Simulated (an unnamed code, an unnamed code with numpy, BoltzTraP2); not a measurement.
## What limits the mobility in RbO

Wanted: Fröhlich constants, polaron energies and a first estimate of mobilities in RbO. The cell was relaxed beforehand at this level; its volume lies 9.3 % under that of the starting entry.

Method: DFT LDA, scalar-relativistic, plane waves, PAW, in the unnamed code.

This is a report of a sequence of runs, with most program output left out.

The database entry behind the starting cell has ideal inner coordinates that were not refined, so it need not match the best structure at ambient conditions.

**1. Set-up**

Symmetry: Immm, No. 71, orthorhombic system. Conventional cell: a = 4.064 Å, b = 5.805 Å, c = 6.835 Å, α = 90.00°, β = 90.00°, γ = 90.00°. Nearest to Rb lie 6 O at 2.74 to 2.78 Å. Nearest to O lie 1 O at 1.47 Å and 6 Rb at 2.74 to 2.78 Å. Farther neighbours and most contacts between anions are not listed.

As a file:

```cif
data_structure
_symmetry_space_group_name_H-M 'Immm'
_symmetry_Int_Tables_number 71
_cell_length_a 4.0641
_cell_length_b 5.8053
_cell_length_c 6.8348
_cell_angle_alpha 90.000
_cell_angle_beta 90.000
_cell_angle_gamma 90.000
_cell_volume 161.26
loop_
_atom_site_label
_atom_site_type_symbol
_atom_site_symmetry_multiplicity
_atom_site_Wyckoff_symbol
_atom_site_fract_x
_atom_site_fract_y
_atom_site_fract_z
_atom_site_occupancy
Rb1 Rb 4 i 0.00000 0.00000 0.74593 1
O1 O 4 g 0.50000 0.12665 0.50000 1
```

**2. Tighter thresholds**

The runs that follow take small differences, which need a base closer to rest than an ordinary relaxation gives.

Contents of input.yaml:

```yaml
crystal:
  lattice:
    - [-2.0320747967, 2.9026335432, 3.4173953052]
    - [2.0320747967, -2.9026335432, 3.4173953052]
    - [2.0320747967, 2.9026335432, -3.4173953052]
  atoms:
    - { symbol: Rb, position: [0.7459342936, 0.7459342936, 0.0] }
    - { symbol: Rb, position: [0.2540657064, 0.2540657064, 0.0] }
    - { symbol: O, position: [0.6266477883, 0.0, 0.6266477883] }
    - { symbol: O, position: [0.3733522117, 0.0, 0.3733522117] }
kpoints:
  mp_grid: { grid: [8, 8, 8] }
hamiltonian:
  xc: lda
scf:
  occupations: { method: fixed }
output:
  forces: true
  stress: true
  eigenvalues: true
relax:
  adjacent_minimum: "off"
  f_tol: 0.001
  max_steps: 60
  cell: { stress_tol: 0.01 }
```

Command:

```bash
$ dft run input.yaml --threads 2 --pin off --max-ram 5120MiB --backend cpu --events-out ev --progress --plain --runs-dir out
```

Run time: 42 s. Hardware: 2 threads of Arm Neoverse V2, shared host; peak memory 0.41 GiB; 82 s of CPU time.

Little changed from the start: no atom moved by 0.005 Å and no cell edge by 0.1 %.

This step gave:

| Item | Value |
| --- | --- |
| free energy | -7451.3559 eV |
| pressure | 7.46e-4 GPa |
| energy per atom | -1862.8390 eV |
| volume per atom | 20.16 Å³ |
| VBM k | 0, 0, 0 |
| CBM k | 0.125, -0.125, 0.125 |
| gap on the ground-state mesh | 1.761 eV |
| direct gap on the ground-state mesh | 1.896 eV |

**3. Effective masses**

Central differences along 13 directions give the curvature at each extremum. Two step lengths are used, which the caption names.

Contents of input.yaml:

```yaml
crystal:
  lattice:
    - [-2.0309312972, 2.9054242089, 3.4159227646]
    - [2.0309312972, -2.9054242089, 3.4159227646]
    - [2.0309312972, 2.9054242089, -3.4159227646]
  atoms:
    - { symbol: Rb, position: [0.746062808, 0.746062808, 0.0] }
    - { symbol: Rb, position: [0.253937192, 0.253937192, 0.0] }
    - { symbol: O, position: [0.6265324784, 0.0, 0.6265324784] }
    - { symbol: O, position: [0.3734675216, 0.0, 0.3734675216] }
kpoints:
  mp_grid: { grid: [8, 8, 8] }
hamiltonian:
  xc: lda
scf:
  occupations: { method: gaussian, width: 0.01 }
  n_extra_bands: 10
output:
  eigenvalues: true
  eigenstates:
    kpoints:
      - [0.122677508, -0.122677508, 0.122677508]
      - [0.120091646, -0.120091646, 0.12526337]
      - [0.126376809, -0.126376809, 0.126376809]
      - [0.127026796, -0.11832822, 0.11832822]
      - [0.123464828, -0.123464828, 0.127121789]
      - [0.118233226, -0.118233226, 0.121890187]
      - [0.123924438, -0.117773616, 0.121430577]
      - [0.117773616, -0.123924438, 0.127581399]
      [... 204 more points cut here ...]
checkpoint:
  read: start.run
  write: ck
  compress: false
  write_wavefunctions: false
  write_every: 100000
```

Run time: 10 s. Hardware: 2 threads; peak memory 0.43 GiB.

This step gave:

```
gap                             : 1.761 eV
least direct gap at the extrema : 1.896 eV
```

Principal masses from central differences at 0.008 and 0.03 1/Å; none where several bands meet, where no mass tensor could be fitted or where the gap at the point is too small for a parabola. Band extrema:

```csv
band,point,k1,k2,k3,valleys in the zone,degeneracy,E - E_VBM (eV),direct gap there (eV),m1 (m_e),m2 (m_e),m3 (m_e),DOS mass of one valley (m_e),conductivity mass (m_e),non-parabolicity (1/eV)
conduction,Γ-Y_0 0.28,0.1227,-0.1227,0.1227,2,1,1.761,1.914,0.549,0.555,0.886,0.646,0.631,-
conduction,X,-0.5,-0.5,-0.5,1,1,2.525,2.89,0.81,0.99,2.58,1.27,1.14,-
valence,Γ,0,0,0,1,1,0,1.896,1.57,1.97,3.03,2.11,2.04,-
valence,X,-0.5,-0.5,-0.5,1,1,-0.3651,2.89,3.7,3.88,12.4,5.62,4.93,-
```

The refined gap is 1.761 eV, within a few meV of the value on the ground-state mesh.

**4. Deformation potentials**

Levels of different cells share no zero. Differences between bands need none; single edges are taken against the potential at the nuclei.

This step: DFT LDA, scalar-relativistic, plane waves, PAW (unnamed code with numpy post-processing).

This step gave:

* modulus for uniform scaling (Voigt): 37.9 GPa
* conduction volume potential: -1.805 eV, from the electrostatic potential at the nuclei
* valence volume potential: 0.141 eV, from the electrostatic potential at the nuclei
* longitudinal constants: 49.4, 67.4, 65.7 GPa, along x, y and z of the run's Cartesian frame, ions relaxed
* effective acoustic potentials: 1.85, 0.5 eV, electrons and holes, as the scattering model takes them: the volume part, with a shear part where a uniaxial potential or b and d were obtained; below cubic symmetry the r.m.s. over the strain directions that were run, each counted once
* bulk modulus: 36.5 GPa
* volume deformation potential of the gap: -1.947 eV, dE_gap/dlnV
* pressure coefficient of the gap: 57 meV/GPa

Central differences at +-0.005; hydro per unit volume strain; mean over a degenerate set; potential at the nuclei: smooth potential under a Gaussian of 0.2 Å, mean over atoms; neither reference gives absolute potentials. Deformation, by row:

```csv
strain,band,point,kx (Å⁻¹),ky (Å⁻¹),kz (Å⁻¹),"dE/d(strain), from the electrostatic potential at the nuclei (eV)",the same from the deepest semicore band (eV),lowest branch less the mean (eV),highest branch less the mean (eV)
hydro,conduction,Γ-Y_0 0.28,0,-0.265,0,-1.805,-,-,-
hydro,valence,Γ,0,0,0,0.141,-,-,-
xx,conduction,Γ-Y_0 0.28,0,-0.265,0,-1.74,-,-,-
xx,valence,Γ,0,0,0,0.738,-,-,-
yy,conduction,Γ-Y_0 0.28,0,-0.265,0,-2.347,-,-,-
yy,valence,Γ,0,0,0,-0.427,-,-,-
zz,conduction,Γ-Y_0 0.28,0,-0.265,0,-1.335,-,-,-
zz,valence,Γ,0,0,0,0.195,-,-,-
```

One per cent more volume, by uniform scaling, moves the gap of 1.76 eV by -19 meV.

**5. Zone-centre phonons and dielectric response**

Polar scattering is set by the two dielectric constants and the longitudinal optical modes, which linear response at the zone centre gives.

This step: DFT LDA, scalar-relativistic, plane waves, PAW (unnamed code).

input.yaml, the sections that differ from step 3:

```yaml
scf:
  occupations: { method: fixed }
output:
  eigenvalues: true
phonons:
  method: dfpt
  dielectric: true
  rigid_motions: translations
# crystal, kpoints, hamiltonian: as in step 3
# checkpoint: removed
```

Wall time 4.2 min (2 threads); peak memory 1.8 GiB.

This step gave:

* point group: mmm

ε∞:

```
2.85 0.00 0.00
0.00 3.06 0.00
0.00 0.00 2.78
```

ε₀ (ions relaxed, fixed cell):

```
5.65 0.00 0.00
0.00 6.16 0.00
0.00 0.00 5.57
```

Born charge (rows field, columns displacement) (e), principal values of the symmetric part by kind of site:

```csv
atom,atoms with these values,low,middle,high,mean
Rb1,2,1.17,1.19,1.24,1.20
O3,2,-1.24,-1.19,-1.17,-1.20
```

In full for Rb1:

```
1.24 0.00 0.00
0.00 1.19 0.00
0.00 0.00 1.17
```

Transverse modes. Lines of the infrared spectrum (strongest = 100):

```csv
position (cm⁻¹),label,"IR intensity ((D/A)^2/amu), degenerate modes summed, relative"
98,B2g,0.0
107,B3g,0.0
125,Ag,0.0
177,B3g,0.0
204,B2u,92
211,B1u,89
224,B3u,100
288,B1g,0.0
874,Ag,0.0
```

No LO-TO term; unit eigenvectors of the mass-weighted matrix. The modes at Γ (shares of kinetic energy by element, %):

```csv
mode,frequency (cm⁻¹),symmetry,Rb %,O %
1,0.0,-,84,16
2,0.0,-,84,16
3,0.0,-,84,16
4,98.3,B2g,100,0
5,107.2,B3g,92,8
6,125.4,Ag,100,0
7,177.2,B3g,8,92
8,204.1,B2u,16,84
9,210.8,B1u,16,84
10,223.7,B3u,16,84
11,288.4,B1g,0,100
12,873.6,Ag,0,100
```

Displacements in mode 4 (98.3 cm⁻¹), the largest set to 1:
```
Rb1 -1.00  0.00  0.00
Rb2  1.00  0.00  0.00
O3   0.00  0.00  0.00
O4   0.00  0.00  0.00
```

Displacements in mode 8 (204.1 cm⁻¹), the largest set to 1:
```
Rb1  0.00 -0.19  0.00
Rb2  0.00 -0.19  0.00
O3   0.00  1.00  0.00
O4   0.00  1.00  0.00
```

The ions raise the dielectric constant from 2.90 to 5.79, as means over the axes. At Γ itself the modes leave out the LO-TO term; with it the longitudinal polar modes lie above their transverse partners.

**6. Models fed with these numbers**

The masses and dielectric data now enter closed formulas: Feynman's polaron for polar coupling, and, with the potentials and the stiffness, relaxation times for acoustic, polar and impurity scattering.

This step: DFT LDA, scalar-relativistic, plane waves, PAW (unnamed code with numpy post-processing).

Parabolic valleys; elastic rates added, polar scattering with in-scattering (Rode's ladder). Electrons at 300 K, model:

```csv
n = N_ionised (cm^-3),mobility (cm²/Vs),|S| (uV/K),conductivity (S/cm),power factor (uW/cm K²)
1.00e15,28.2,1054,0.00451,0.00501
1.00e16,27.8,856,0.0446,0.0327
1.00e17,26.1,663,0.418,0.184
1.00e18,21.6,476,3.46,0.785
1.00e19,18,288,28.8,2.39
1.00e20,16.9,124,271,4.15
```

Isotropic Froehlich model, one effective LO mode; binding, v, w, mass and radius near 0 K, while the mobility takes v and w at 300 K. Polarons, by row:

```csv
carrier,Froehlich alpha,alpha hw (meV),Feynman binding energy (meV),v,w,model mass v²/w² (band masses),radius (Å),Hellwarth mobility at 300 K (cm²/Vs)
electron,2.65,98.9,103,3.31,2.56,1.67,18.9,12.7
hole,4.79,179,195,3.93,2.13,3.4,7.23,1.2
```

300 K, model. Table of mobility, electron, mobility by carriers:

```csv
carriers (cm^-3),"mobility, electron, mobility (cm²/Vs)"
1.0e15,28.2
1.0e16,27.8
1.0e17,26.1
1.0e18,21.6
1.0e19,18
1.0e20,16.9
```

Models at n = N_ionised = 1e16 cm^-3; no intervalley or optical deformation scattering. Table of electron mobility by temperature; values in cm²/Vs:

```csv
temperature (K),Hellwarth polaron,acoustic,polar optical,impurity,total
100,113,17200,794,2660,494
150,36,9390,162,4230,142
200,21,6100,68.5,5950,64.6
300,12.7,3320,28.5,9740,27.8
400,9.96,2160,18.7,13900,18.5
500,8.6,1540,14.8,18400,14.6
700,7.18,931,11.4,28300,11.2
```

Models at n = N_ionised = 1e16 cm^-3; no intervalley or optical deformation scattering. Hole mobility, Hellwarth polaron against temperature:

```csv
temperature (K),"hole mobility, Hellwarth polaron (cm²/Vs)"
100,10.8
150,3.33
200,1.92
300,1.2
400,0.999
500,0.909
700,0.821
```

Formulas: α = (e²/4πε₀ħ)(1/ε∞ − 1/ε₀)√(m/2ħω) with the density-of-states mass of one valley; Feynman's variational v and w at temperature (Ōsaka), with Hellwarth's mobility on the conductivity mass; acoustic rate ∝ D² kT g(E)/C; Brooks–Herring impurities; elastic rates added at each energy, and the polar term solved with its in-scattering on Rode's ladder of energies E ± ħω; hydrogenic level 13.6 eV · m/ε₀² on the conductivity mass. The relaxation-time rows were computed again from the same inputs, since a first pass had left out the in-scattering and read low.

The models took:

| Item | Value |
| --- | --- |
| masses from | DFT LDA, scalar-relativistic, plane waves, PAW  |
| coupling from | DFT LDA, scalar-relativistic, plane waves, PAW  |
| ε∞ | 2.896  |
| ε static | 5.792  |
| LO energy | 37.32 meV, effective (Hellwarth-Biaggio B) |
| longitudinal modulus | 60.9 GPa |
| potential reference | electrostatic potential at the nuclei  |
| electron DOS mass | 0.646 m_e, one valley and band |
| electron conductivity mass | 0.631 m_e |
| electron valleys or bands | 2  |
| electron deformation potential | 1.85 eV (0.5 at least) |
| hole DOS mass | 2.11 m_e, one valley and band |
| hole conductivity mass | 2.04 m_e |
| hole valleys or bands | 1  |

**7. Outcome**

```json
{
  "electron polaron": "α = 2.65, binding 103 meV, Hellwarth mobility (polar modes) 12.7 cm²/Vs at 300 K",
  "hole polaron": "α = 4.79, binding 195 meV, Hellwarth mobility (polar modes) 1.2 cm²/Vs at 300 K",
  "electron mobility, model, 300 K, 1e17 cm⁻³": "26.1 cm²/Vs"
}
```

In words: The relaxation-time mobilities include in-scattering, computed again from the inputs after a first pass without it. Both carriers couple with intermediate strength, and form large polarons of raised mass. No relaxation-time mobility is given for the hole: its polar coupling is too strong for a scattering picture. The continuum model cannot tell whether a carrier traps itself on a few atoms, as holes do in many halides and oxides. Two models stand side by side: the polaron model dresses the carrier and counts polar modes alone, while the relaxation-time model keeps the bare mass and adds acoustic and impurity scattering, so their mobilities need not agree. Hellwarth's formula also reads low where kT is well under the phonon energy, by about 3kT/2ħω. For electrons at 300 K and 1e16 cm⁻³ the polar optical scattering limits the model's mobility. These are closed-form models on parabolic, isotropic bands, good for trends. They leave out intervalley, optical deformation and piezoelectric scattering, so where polar coupling is weak the mobilities can be several times too high, for holes up to ten times. Semilocal functionals usually give gaps that are too small, and light masses that are too light along with them. Spin–orbit coupling is left out, which can shift and split bands of the heavier elements. Heavy hole masses rest on level differences of a few meV, which the changing plane-wave count disturbs at this cutoff; they can be off by a quarter. Below cubic symmetry pressure strains the axes unequally, so the pressure coefficient is built from the potentials along the axes and differs from −a/B.

[Launcher and loader lines and one remark on files are left out of these logs.]

[Logs are printed without paths, hosts, clocks, repeated set-up lines and the standing remarks that a program may print on its own settings, such as how far it seeks lower states.]

[Hosts, paths, dates, database ids (printed as entryN), source tags and the programs' standing remarks are cut or masked in the printed files.]
